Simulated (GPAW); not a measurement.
Records of electronic-structure calculations.

```
! title: Core-hole calculation of the Li K edge in SrLi2SnS4 (I-42m)
! method: X-ray absorption from dipole matrix elements to empty bands, plane-wave PAW PBE (and 1 further level or step)
! program: GPAW 26.7.0
! settings of one run: absorber element Li, edge K, core hole FCH, cutoff 500 eV, 4×4×4 k-mesh, smearing width 0.02 eV, charge keyword 0 e, hole distance 6.152 Å, k mesh spectrum 5×5×5, empty bands 107, core width tabulated 0.036 eV
! cost: 5 runs, 6 min in all on 4 MPI ranks of Intel Xeon Platinum 8488C (Sapphire Rapids), shared host (the runs of this entry)
! notes: The holes are only 6.2 Å apart, so the shape is probably not converged with cell size; no larger cell was run here. The mesh is coarse (0.27 Å⁻¹ between points), so small maxima may be mesh ripples. The structure is a published determination, not relaxed.
! absorber and edge: Li K, atom 7 of the ground-state input (counted from 1)
! surroundings: 4 S at 2.47 Å (4-fold, site symmetry -4)
! highest intensity below 16 eV: 4.1 eV above the zero, height 2.66
! photon energy of the zero, with the added terms: 56.3 eV (raw 59.7 eV; uncertain by a few eV)
CELL_PARAMETERS angstrom
-3.32950 3.32950 3.95900
3.32950 -3.32950 3.95900
3.32950 3.32950 -3.95900
ATOMIC_POSITIONS crystal
Sn 0.00000 0.00000 0.00000
Sr 0.50000 0.50000 0.00000
S 0.37794 0.96474 0.00000
S 0.62206 0.62206 0.58680
S 0.96474 0.37794 0.00000
S 0.03526 0.03526 0.41320
Li 0.75000 0.25000 0.50000
Li 0.25000 0.75000 0.50000
```

[Logs are printed without paths, hosts, clocks, repeated set-up lines and the standing remarks that a program may print on its own settings, such as how far it seeks lower states.]

[Hosts, paths, dates, database ids (printed as entryN), source tags and the programs' standing remarks are cut or masked in the printed files.]

[Lists of maxima count a maximum above −3 eV only where it reaches 4 % of the highest in the window and stands out from its surroundings by 2 % of it (1.5 % where it reaches 55 %); shoulders and weaker maxima are passed over, and of the rest the first, up to two pre-edge ones and the few strongest are named.]
